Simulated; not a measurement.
## Starting-point dependence of the GW gap of NaFeN (P6_3mc)

How much of the starting functional survives in the G0W0 gap of NaFeN (P6_3mc)?

Calculated with an electronic-structure code; G0W0 on several functionals, plane waves, PAW.

In doubt: one-shot GW on d or f shells is unsure, so the values of those runs are not to be relied on.

## (1) Starting point

It takes space group P6_3mc (No. 186, hexagonal). Conventional cell: a = 2.979 Å, b = 2.979 Å, c = 9.678 Å, α = 90.00°, β = 90.00°, γ = 120.00°. Nearest to Na lie 4 N at 2.55 to 2.95 Å and 3 Fe at 2.91 Å and 6 Na at 2.98 Å. Fe has 3 N at 1.78 Å nearest. Nearest to N lie 3 Fe at 1.78 Å and 4 Na at 2.55 to 2.95 Å. Farther neighbours and most contacts between anions are not listed.

The cell and positions are those that the Materials Project relaxed with its own functionals (PBE, PBE+U or r2SCAN), kept fixed.

## (2) G0W0 on LDA

G0W0 replaces the xc potential by the self-energy, built once from these orbitals. Only a window of levels is corrected, while the sums run over the empty bands that the input names. This step takes PAW set soft_1 files.

This step: G0W0 on LDA, plane waves, PAW; PAW set soft_1.

Input file input.yaml:

```yaml
crystal:
  lattice:
    - [2.9791986867, 0.0, 0.0]
    - [-1.4895993434, 2.5800617456, 0.0]
    - [0.0, 0.0, 9.67759076]
  atoms:
    - { symbol: Na, position: [0.66666667, 0.33333333, 0.76069016] }
    - { symbol: Na, position: [0.33333333, 0.66666667, 0.26069016] }
    - { symbol: Fe, position: [0.0, 0.0, 0.51816637] }
    - { symbol: Fe, position: [0.0, 0.0, 0.01816637] }
    - { symbol: "N", position: [0.33333333, 0.66666667, 0.56578347] }
    - { symbol: "N", position: [0.66666667, 0.33333333, 0.06578347] }
kpoints:
  mp_grid: { grid: [6, 6, 2] }
hamiltonian:
  xc: lda
  pseudopotentials: { kind: paw, paw: { folder: soft_1 }, xc_functional: pbe }
scf:
  occupations: { method: fixed }
gw:
  n_empty_bands: 168
  ecut_chi: 100
  qp_bands: [v2, c2]
  qp_kpoints: band_edges
  screening: { model: contour_deformation }
```

Started as:

```sh
$ dft run input.yaml --threads 2 --pin off --max-ram 92160MiB --backend cuda --events-out ev --progress --plain --runs-dir out --devices 1 --max-vram 13GiB
```

Numbers of over 12 decimals in the logs are rounded to 6 here.

The log of the run:

```text
GPUs: using 1 of 1 available (devices: 1).
Engine: dft, x86_64-unknown-linux-gnu
Pseudopotentials: kind: paw
Pseudopotential: Na, paw, valence charge 9, recommended cutoff 420 eV (normal), soft_1/Na.paw
Pseudopotential: Fe, paw, valence charge 16, recommended cutoff 420 eV (normal), soft_1/Fe.paw
Pseudopotential: N, paw, valence charge 5, recommended cutoff 420 eV (normal), soft_1/N.paw
Functional definition: SPW92
  exchange = slater_x
  correlation = pw_c
device memory: the entry about to start is reckoned to put 1.0 GiB on a device that reports 53.8 GiB free (of which the cap on the GPU budget leaves the run 13.0 GiB)
GPU FFT provider: cuFFT
GPU libraries: cuBLAS 13.8.2, cuFFT 12.4.0, cuSOLVER 12.3.4
Crystal: 6 atoms, lattice volume = 74.387 Å³
Basis set: ecut = 420 eV, 1401 PW (Γ)
Bands: 36, of which v1, the nominal top of the filled ones, is band 30 counted from 1 (29 counted from 0)
Symmetry: 12 space group operations
Space group: P63mc (ITA 186), of the structure as read, at distance tolerance 4.2e-5 Å
k-points: 14 of 72
Non-local potential: Na, projectors of the file, l = 0: 3, l = 1: 2, l = 2: 1
Non-local potential: Fe, projectors of the file, l = 0: 3, l = 1: 2, l = 2: 3, l = 3: 1
Non-local potential: N, projectors of the file, l = 0: 2, l = 1: 2, l = 2: 1
PAW form: soft (Blöchl's): semilocal exchange-correlation on the pseudo side does not see the compensation charge
PAW frozen core: Na, regenerated for the run's functional, and the local potential with it (the file was generated under x = pbe(κ = 0.804, μ = 0.219515), c = pbe(β = 0.066725))
PAW frozen core: Fe, regenerated for the run's functional, and the local potential with it (the file was generated under x = pbe(κ = 0.804, μ = 0.219515), c = pbe(β = 0.066725))
PAW frozen core: N, regenerated for the run's functional, and the local potential with it (the file was generated under x = pbe(κ = 0.804, μ = 0.219515), c = pbe(β = 0.066725))
PAW one-centre angular grid: Na, 110 points (default); XC on 64 Gauss nodes
PAW one-centre angular grid: Fe, 590 points (default); XC on 64 Gauss nodes
PAW one-centre angular grid: N, 110 points (default); XC on 64 Gauss nodes
Initial density: superposition of atomic densities (chi_scale 0.1, normalization cell, long waves kept (reshape's long-wave potential 0.09 eV rms))
Initial wavefunctions: pseudopotential atomic-orbital guess
GPU buffer pool allocated for 28800 grid points (all kernels)
GPU transforms: local potential and band sums: pruned to the plane-wave sphere, on 20×20×72
Functional: x = slater, c = lda
SCF iter   1: F=—  HF=-12523.272401 eV  |F-HF|=—  |Δ(HF+E_count)|=         —  Δρ=7.81e-2  dr2=2.88e0  ethr=3.10e-3  ⟨swp⟩=4.0  Hψ=1467  notcnv=0  defer=27
preconditioner: auto → Resta (q_TF=auto, 2.632 Å⁻¹)  ε∞=5.2  [insulator: Δε(μ)=0.308 eV  Ē_g=13.287 eV  n_scr=26 (ndim 8)  ℏωp=27.2 eV  f_vac=0.000  ε∞_Penn≈5.2]
SCF iter   2: F=—  HF=-12522.836314 eV  |F-HF|=—  |Δ(HF+E_count)|=   4.36e-1  Δρ=7.54e-2  dr2=3.30e0  ethr=3.10e-3  ⟨swp⟩=2.6  Hψ=964  notcnv=0  defer=39
SCF iter   3: F=—  HF=-12522.509207 eV  |F-HF|=—  |Δ(HF+E_count)|=   3.27e-1  Δρ=3.71e-2  dr2=8.74e-1  ethr=3.10e-3  ⟨swp⟩=2.8  Hψ=905  notcnv=0  defer=35
SCF iter   4: F=—  HF=-12522.361525 eV  |F-HF|=—  |Δ(HF+E_count)|=   1.48e-1  Δρ=1.45e-2  dr2=1.34e-1  ethr=1.46e-3  ⟨swp⟩=2.0  Hψ=613  notcnv=0  defer=51
SCF iter   5: F=—  HF=-12522.330845 eV  |F-HF|=—  |Δ(HF+E_count)|=   3.07e-2  Δρ=4.28e-3  dr2=1.35e-2  ethr=2.23e-4  ⟨swp⟩=2.1  Hψ=658  notcnv=0  defer=56
SCF iter   6: F=—  HF=-12522.328165 eV  |F-HF|=—  |Δ(HF+E_count)|=   2.68e-3  Δρ=7.95e-4  dr2=4.67e-4  ethr=2.25e-5  ⟨swp⟩=2.1  Hψ=639  notcnv=0  defer=56
SCF iter   7: F=—  HF=-12522.328157 eV  |F-HF|=—  |Δ(HF+E_count)|=   8.28e-6  Δρ=1.67e-4  dr2=1.67e-5  ethr=7.79e-7  ⟨swp⟩=2.6  Hψ=758  notcnv=0  defer=47
SCF iter   8: F=—  HF=-12522.328160 eV  |F-HF|=—  |Δ(HF+E_count)|=   2.78e-6  Δρ=4.52e-5  dr2=1.56e-6  ethr=2.78e-8  ⟨swp⟩=2.0  Hψ=631  notcnv=0  defer=26
SCF iter   9: F=-12522.328160 eV  HF=-12522.328160 eV  |F-HF|=4.60e-8  |Δ(HF+E_count)|=   2.78e-8  Δρ=1.07e-5  dr2=8.36e-8  ethr=1.67e-10  ⟨swp⟩=7.4  Hψ=1826  notcnv=0
SCF 1 converged in 9 iterations: F = -12522.328160 eV  dr2 = 8.36e-8
  greatest PAW one-centre occupation: 1.001 electrons in one spin orbital (limit 2), on the Fe atom at site 3 (counted from 0), in its partial waves of l = 1
device memory: the entry about to start is reckoned to put 1.4 GiB on a device that reports 53.8 GiB free (of which the cap on the GPU budget leaves the run 13.0 GiB)
NSCF: frozen V_eff on 14 k-points
the band table was solved once the SCF had ended and its energy, with any forces and stress, was formed, with the checks that follow a solve (2120 applications of the Hamiltonian). They found nothing against the state; the energy, forces and stress were not computed again (output.eigenvalues in the input reference)
device memory: the entry about to start is reckoned to put 2.9 GiB on a device that reports 53.8 GiB free (of which the cap on the GPU budget leaves the run 13.0 GiB)
NSCF: frozen V_eff on 14 k-points
G₀W₀ screening: q 1/14
[... further progress lines ...]
SCF converged after 9 iterations
Free energy (F): -12522.328160 eV
Harris-Foulkes:  -12522.328160 eV  (|F-HF|=4.60e-8)
[...]
E_xc         = -410.264610
  E_vxc        = -528.344309  (∫ρ·V_xc dr)
  E_paw        = -3427.669824  (= ΣΔE_a)
  E_vpaw       = -888.893346  (= ΣTr[D̂ρ^β])
  E_aug_tail   = -0.000265  (compensation charges beyond the density's cutoff)
  E_ewald      = -5495.490010
  E_core_change = 1.244941  (= ΣΔE_core)
  E_smearing   = -0.000000  (= −TS)
  E_closure    = 0.000000  (closes the sum)
  Σ components = -12522.328160   (vs F -12522.328160, Δ=0.00e0)
--- Band table (eV; the first three rows and the last of 14) ---
  k-point 0: bands = [... 26 lower, 8.9257, 8.9257, 8.9302, 8.9302, 11.3828, 12.0847, 13.6510, 13.6510, ... 2 higher]
  k-point 1: bands = [... 26 lower, 8.9280, 8.9280, 8.9280, 8.9280, 11.6367, 11.6367, 13.6604, 13.6604, ... 2 higher]
  k-point 2: bands = [... 26 lower, 8.8630, 8.8661, 8.9069, 9.1830, 11.5192, 11.9683, 12.5154, 12.7890, ... 2 higher]
  k-point 13: bands = [... 26 lower, 8.6796, 8.6796, 9.2251, 9.2251, 9.8382, 9.8382, 10.9041, 10.9041, ... 2 higher]
--- G₀W₀: contour deformation, 8 samples at zero and on the imaginary axis and 1 off it, 72 q-points, 168 empty bands' worth ---
  eigenvalues of the whole cell's RPA ε∞ on this k-mesh (on a slab, of 1 + 4πα/V) = 6.2257, 37.5435, 37.5435; static W/v taken at q = 0 is 0.022518
  bands read: the sum over 198 bands ends inside a degenerate multiplet in 2 slots, whose members it reads at an even weight; the widest, k=1: bands 197 to 200 (counted from 1) at 2/4 each
  gw.qp_kpoints: band_edges: 14 of 14 stored k-points solved, in 1 pass; an edge of the gap read off the rows below is read off those points alone
  `?` marks the rows in doubt; gw_qp.tsv's column doubts and the gw_qp event give each row's grounds
    ik  band        ε_KS         Σx   Σc(E_QP)       V_xc       Z   E_QP_lin       E_QP  E_QP is
     0    29      8.9302   -34.3622     4.7738   -30.5633  0.5749     9.8544     9.9052  root ?
     0    30      8.9302   -34.3622     4.7738   -30.5633  0.5749     9.8544     9.9052  root ?
     0    31     11.3828   -21.8614    -2.9568   -25.7300  0.6496    12.3031    12.2947  root
     0    32     12.0847   -13.1341    -4.1585   -17.9456  0.6617    12.6973    12.7376  root ?
     1    29      8.9280   -34.3495     4.7729   -30.5509  0.5746     9.8510     9.9023  root ?
     1    30      8.9280   -34.3495     4.7729   -30.5509  0.5746     9.8510     9.9023  root ?
     1    31     11.6367   -18.5756    -3.4498   -22.8333  0.6566    12.4405    12.4446  root
     1    32     11.6367   -18.5756    -3.4498   -22.8333  0.6566    12.4405    12.4446  root
     2    29      8.9069   -31.0042     4.0302   -27.8449  0.5861     9.7330     9.7778  root ?
     2    30      9.1830   -30.7286     3.6408   -27.9399  0.6041    10.0036    10.0352  root
     2    31     11.5192   -20.6695    -3.1055   -24.6365  0.6524    12.3824    12.3808  root
     2    32     11.9683   -15.8443    -4.3077   -20.8901  0.6599    12.6895    12.7064  root
     3    29      9.0740   -30.9592     3.8246   -27.9989  0.5981     9.9028     9.9385  root ?
     3    30      9.0740   -30.9592     3.8246   -27.9989  0.5981     9.9028     9.9385  root ?
     3    31     11.7387   -18.0564    -3.6482   -22.4924  0.6551    12.5156    12.5265  root
     3    32     11.7387   -18.0564    -3.6482   -22.4924  0.6551    12.5156    12.5265  root
     4    29      8.9724   -25.7481     2.4507   -23.9961  0.6245     9.6466     9.6712  root
     4    30      9.2744   -26.6924     1.8920   -25.5881  0.6356    10.0418    10.0621  root
     4    31     10.7205   -22.5990    -3.0880   -26.6152  0.6308    11.6405    11.6488  root
     4    32     10.9515   -23.7729    -3.0365   -27.7606  0.6188    11.8802    11.9027  root
     5    29      9.1583   -26.6768     2.1796   -25.2649  0.6307     9.9035     9.9260  root
     5    30      9.1583   -26.6768     2.1796   -25.2649  0.6307     9.9035     9.9260  root
     5    31     10.8366   -23.3410    -3.0429   -27.3294  0.6246    11.7668    11.7821  root
     5    32     10.8366   -23.3410    -3.0429   -27.3294  0.6246    11.7668    11.7821  root
     6    29      8.9726   -34.4320     4.4559   -30.9629  0.5852     9.9157     9.9595  root ?
     6    30      8.9733   -34.4253     4.4459   -30.9656  0.5853     9.9156     9.9594  root ?
     6    31     10.3891   -21.9960    -2.1378   -24.9806  0.6398    11.2218    11.2359  root
     6    32     10.5056   -23.1904    -2.0247   -26.1039  0.6253    11.3718    11.3944  root
     7    29      8.9729   -34.4285     4.4508   -30.9642  0.5852     9.9156     9.9594  root ?
     7    30      8.9729   -34.4285     4.4508   -30.9642  0.5852     9.9156     9.9594  root ?
     7    31     10.4436   -22.5628    -2.0639   -25.4931  0.6326    11.2922    11.3099  root
     7    32     10.4436   -22.5628    -2.0639   -25.4931  0.6326    11.2922    11.3099  root
     8    29      9.1393   -27.5003     2.9493   -25.2939  0.6188     9.8565     9.8823  root
     8    30      9.5587   -27.3671     2.2318   -25.9003  0.6352    10.3072    10.3238  root
     8    31     10.9879   -21.9487    -3.7711   -26.6669  0.6264    11.9091    11.9350  root
     8    32     11.0625   -22.3683    -3.8695   -27.2020  0.6289    12.0102    12.0267  root
[...]
10    29      8.8655   -32.7949     4.1007   -29.6408  0.5847     9.7641     9.8121  root ?
    10    30      8.8788   -32.5783     4.1237   -29.3894  0.5865     9.7677     9.8136  root ?
[...]
11    29      8.8710   -32.6546     4.0893   -29.5057  0.5856     9.7645     9.8113  root ?
    11    30      8.8710   -32.6546     4.0893   -29.5057  0.5856     9.7645     9.8113  root ?
[...]
12    29      9.2263   -29.9697     3.5222   -27.2515  0.6119    10.0033    10.0303  root
    12    30      9.2263   -29.9697     3.5222   -27.2515  0.6119    10.0033    10.0303  root
    12    31      9.8385   -24.9128    -3.6286   -29.6942  0.6211    11.0053    10.9913  root
    12    32      9.8385   -24.9128    -3.6286   -29.6942  0.6211    11.0053    10.9913  root
    13    29      9.2251   -29.9234     3.5112   -27.2150  0.6120    10.0008    10.0279  root
    13    30      9.2251   -29.9234     3.5112   -27.2150  0.6120    10.0008    10.0279  root
    13    31      9.8382   -24.9398    -3.6179   -29.7107  0.6210    11.0051    10.9912  root
    13    32      9.8382   -24.9398    -3.6179   -29.7107  0.6210    11.0051    10.9912  root
[key lines of the parts left out:]
Fermi energy:    9.558724 eV
```

Elapsed: 28 s, on 1 × NVIDIA H100 80GB HBM3 (shared by 6 runs) with 2 threads of AMD EPYC 7R13 (Zen 3), shared host; peak memory 1.2 GiB.

The column dr2 measures how far the density is from self-consistency, as an energy; F and HF (Harris–Foulkes) agree once it is small.

Numbers from this step:

```yaml
bands_summed: 198
rpa_eps_infinity_on_this_mesh_eigenvalues: 6.226, 37.54, 37.54
plane_waves_in_the_screening_matrix: 177
q_points_in_the_mesh: 72
g0w0_gap_on_the_mesh: 0.6675 eV
k_of_the_valence_top: 0.1667, 0.1667, 0
k_of_the_conduction_bottom: 0.3333, 0.3333, -0.5
starting_gap_on_the_mesh: 0.2794 eV
z_at_the_valence_top: 0.6352
z_at_the_conduction_bottom: 0.6210
least_direct_g0w0_gap_on_the_computed_points: 0.9610 eV
```

The gap on the mesh goes from 0.28 eV to 0.67 eV, a correction of +0.39 eV. Between the two edge states, bare exchange in place of the xc potential would open the gap by 6.24 eV, and correlation takes back 5.85 eV.

## (3) G0W0 on PBEsol

The same correction from a different start measures what one shot leaves open.

This step: G0W0 on PBEsol, plane waves, PAW; PAW set soft_1.

Changes to input.yaml since step 2:

```diff
@@ -15,3 +15,3 @@
 hamiltonian:
-  xc: lda
+  xc: pbesol
   pseudopotentials: { kind: paw, paw: { folder: soft_1 }, xc_functional: pbe }
```

The log of the run:

```text
GPUs: using 1 of 1 available (devices: 1).
[...]
GPU FFT provider: cuFFT
GPU libraries: cuBLAS 13.8.2, cuFFT 12.4.0, cuSOLVER 12.3.4
Crystal: 6 atoms, lattice volume = 74.387 Å³
Basis set: ecut = 420 eV, 1401 PW (Γ)
Bands: 36, of which v1, the nominal top of the filled ones, is band 30 counted from 1 (29 counted from 0)
Symmetry: 12 space group operations
[...]
k-points: 14 of 72
[...]
GPU buffer pool allocated for 28800 grid points (all kernels)
[...]
SCF iter   1: F=—  HF=-12608.257213 eV  |F-HF|=—  |Δ(HF+E_count)|=         —  Δρ=7.88e-2  dr2=2.82e0  ethr=3.10e-3  ⟨swp⟩=4.0  Hψ=1468  notcnv=0  defer=26
[...]
SCF iter  10: F=-12607.409054 eV  HF=-12607.409054 eV  |F-HF|=7.65e-9  |Δ(HF+E_count)|=   1.38e-8  Δρ=3.58e-6  dr2=9.12e-9  ethr=1.67e-10  ⟨swp⟩=7.5  Hψ=1451  notcnv=0
SCF 1 converged in 10 iterations: F = -12607.409054 eV  dr2 = 9.12e-9
[...]
NSCF: frozen V_eff on 14 k-points
[...]
G₀W₀ screening: q 1/14
[... further progress lines ...]
SCF converged after 10 iterations
Free energy (F): -12607.409054 eV
[...]
Internal energy: -12607.409054 eV  (E = F + TS)
E sigma→0 (E₀):  -12607.409054 eV
Fermi energy:    9.782780 eV
[...]
--- Band table (eV; the first three rows and the last of 14) ---
  k-point 0: bands = [... 26 lower, 9.1560, 9.1560, 9.1605, 9.1605, 11.6291, 12.3461, 13.9188, 13.9188, ... 2 higher]
  k-point 1: bands = [... 26 lower, 9.1583, 9.1583, 9.1583, 9.1583, 11.8851, 11.8851, 13.9282, 13.9282, ... 2 higher]
[...]
1    30      9.1583   -34.3629     4.8865   -30.2790  0.5751     9.9225     9.9609  root ?
     1    31     11.8851   -18.6115    -3.4109   -22.6101  0.6592    12.5215    12.4728  root
     1    32     11.8851   -18.6115    -3.4109   -22.6101  0.6592    12.5215    12.4728  root
     2    29      9.1388   -31.0545     4.1438   -27.6112  0.5891     9.8098     9.8393  root ?
     2    30      9.4080   -30.7960     3.7595   -27.7226  0.6062    10.0735    10.0942  root
     2    31     11.7659   -20.6768    -2.9935   -24.3876  0.6539    12.4599    12.4832  root
     2    32     12.2204   -15.8191    -4.2669   -20.6060  0.6613    12.7665    12.7404  root
     3    29      9.3019   -31.0134     3.9397   -27.7698  0.6002     9.9743     9.9980  root
[...]
6    29      9.1978   -34.4726     4.5879   -30.7009  0.5878     9.9842    10.0140  root ?
     6    30      9.1984   -34.4659     4.5779   -30.7034  0.5879     9.9842    10.0139  root ?
[...]
7    29      9.1981   -34.4691     4.5828   -30.7021  0.5878     9.9842    10.0140  root ?
     7    30      9.1981   -34.4691     4.5828   -30.7021  0.5878     9.9842    10.0140  root ?
[...]
10    29      9.0921   -32.8368     4.2331   -29.3792  0.5871     9.8348     9.8676  root ?
    10    30      9.1058   -32.5939     4.2484   -29.1083  0.5888     9.8374     9.8686  root ?
[...]
11    29      9.0978   -32.6783     4.2169   -29.2299  0.5879     9.8345     9.8664  root ?
    11    30      9.0978   -32.6783     4.2169   -29.2299  0.5879     9.8345     9.8664  root ?
[...]
13    29      9.4454   -29.9298     3.6349   -26.9294  0.6146    10.0628    10.0799  root
    13    30      9.4454   -29.9298     3.6349   -26.9294  0.6146    10.0628    10.0799  root
    13    31     10.0963   -24.8732    -3.5568   -29.4142  0.6230    11.0891    11.0804  root
    13    32     10.0963   -24.8732    -3.5568   -29.4142  0.6230    11.0891    11.0804  root
```

Wall time 31 s (1 × NVIDIA H100 80GB HBM3 (shared by 6 runs) with 2 threads); peak memory 1.2 GiB.

Numbers from this step:

```
bands summed                                 : 198
RPA ε∞ on this mesh (eigenvalues)            : 6.084, 35.29, 35.29
plane waves in the screening matrix          : 177
q-points in the mesh                         : 72
G0W0 gap on the mesh                         : 0.7025 eV
k of the valence top                         : 0.1667, 0.1667, 0
k of the conduction bottom                   : 0.3333, 0.3333, -0.5
starting gap on the mesh                     : 0.3135 eV
Z at the valence top                         : 0.6371
Z at the conduction bottom                   : 0.6230
least direct G0W0 gap on the computed points : 0.9983 eV
```

Against the run with 6×6×2 mesh, 168 empty bands, screening to 100 eV, PAW set soft_1 files on LDA, the gap moves by +0.03 eV, while the start moved by +0.03 eV.

## (4) G0W0 on PBE

This step: G0W0 on PBE, plane waves, PAW; PAW set soft_1.

Changes to input.yaml since step 3:

```diff
@@ -15,4 +15,4 @@
 hamiltonian:
-  xc: pbesol
-  pseudopotentials: { kind: paw, paw: { folder: soft_1 }, xc_functional: pbe }
+  xc: pbe
+  pseudopotentials: { kind: paw, paw: { folder: soft_1 } }
 scf:
```

The log of the run:

```text
GPUs: using 1 of 1 available (devices: 1).
[...]
GPU FFT provider: cuFFT
GPU libraries: cuBLAS 13.8.2, cuFFT 12.4.0, cuSOLVER 12.3.4
Crystal: 6 atoms, lattice volume = 74.387 Å³
Basis set: ecut = 420 eV, 1401 PW (Γ)
Bands: 36, of which v1, the nominal top of the filled ones, is band 30 counted from 1 (29 counted from 0)
Symmetry: 12 space group operations
[...]
k-points: 14 of 72
[...]
11    30      9.2328   -32.7092     4.2743   -29.1821  0.5882     9.9502     9.9801  root ?
[...]
13    29      9.5778   -29.9869     3.6972   -26.9029  0.6151    10.1757    10.1909  root
    13    30      9.5778   -29.9869     3.6972   -26.9029  0.6151    10.1757    10.1909  root
    13    31     10.2607   -24.8420    -3.5667   -29.3675  0.6233    11.2307    11.2195  root
    13    32     10.2607   -24.8420    -3.5667   -29.3675  0.6233    11.2307    11.2195  root
[key lines of the parts left out:]
SCF converged after 10 iterations
Free energy (F): -12702.303056 eV
Fermi energy:    9.924069 eV
```

Elapsed: 17 s, on 1 × NVIDIA H100 80GB HBM3 (shared by 6 runs) with 2 threads; peak memory 1.2 GiB; 21 s of CPU time.

Numbers from this step:

| Item | Value |
| --- | --- |
| bands summed | 198 |
| RPA ε∞ on this mesh (eigenvalues) | 6.041, 33.75, 33.75 |
| plane waves in the screening matrix | 177 |
| G0W0 gap on the mesh | 0.7212 eV |
| k of the valence top | 0.1667, 0.1667, 0 |
| k of the conduction bottom | 0.3333, 0.3333, -0.5 |
| starting gap on the mesh | 0.3366 eV |
| least direct G0W0 gap on the computed points | 1.026 eV |

Against the run with 6×6×2 mesh, 168 empty bands, screening to 100 eV, PAW set soft_1 files on PBEsol, the gap moves by +0.019 eV, while the start moved by +0.02 eV.

(Part 1 of 2 ends here.)

[Paths, hosts, dates, memory and timing lines, banners, echoed tables and standing remarks are left out of the program output.]

[Logs are printed without paths, hosts, clocks, repeated set-up lines and the standing remarks that a program may print on its own settings, such as how far it seeks lower states.]

[Runs of the session that timed out or met a known fault of the program may be left out.]

[Cells called generated may have been cut or substituted from an entry of the Crystallography Open Database or the Materials Project.]

[Hosts, paths, dates, database ids (printed as entryN), source tags and the programs' standing remarks are cut or masked in the printed files.]
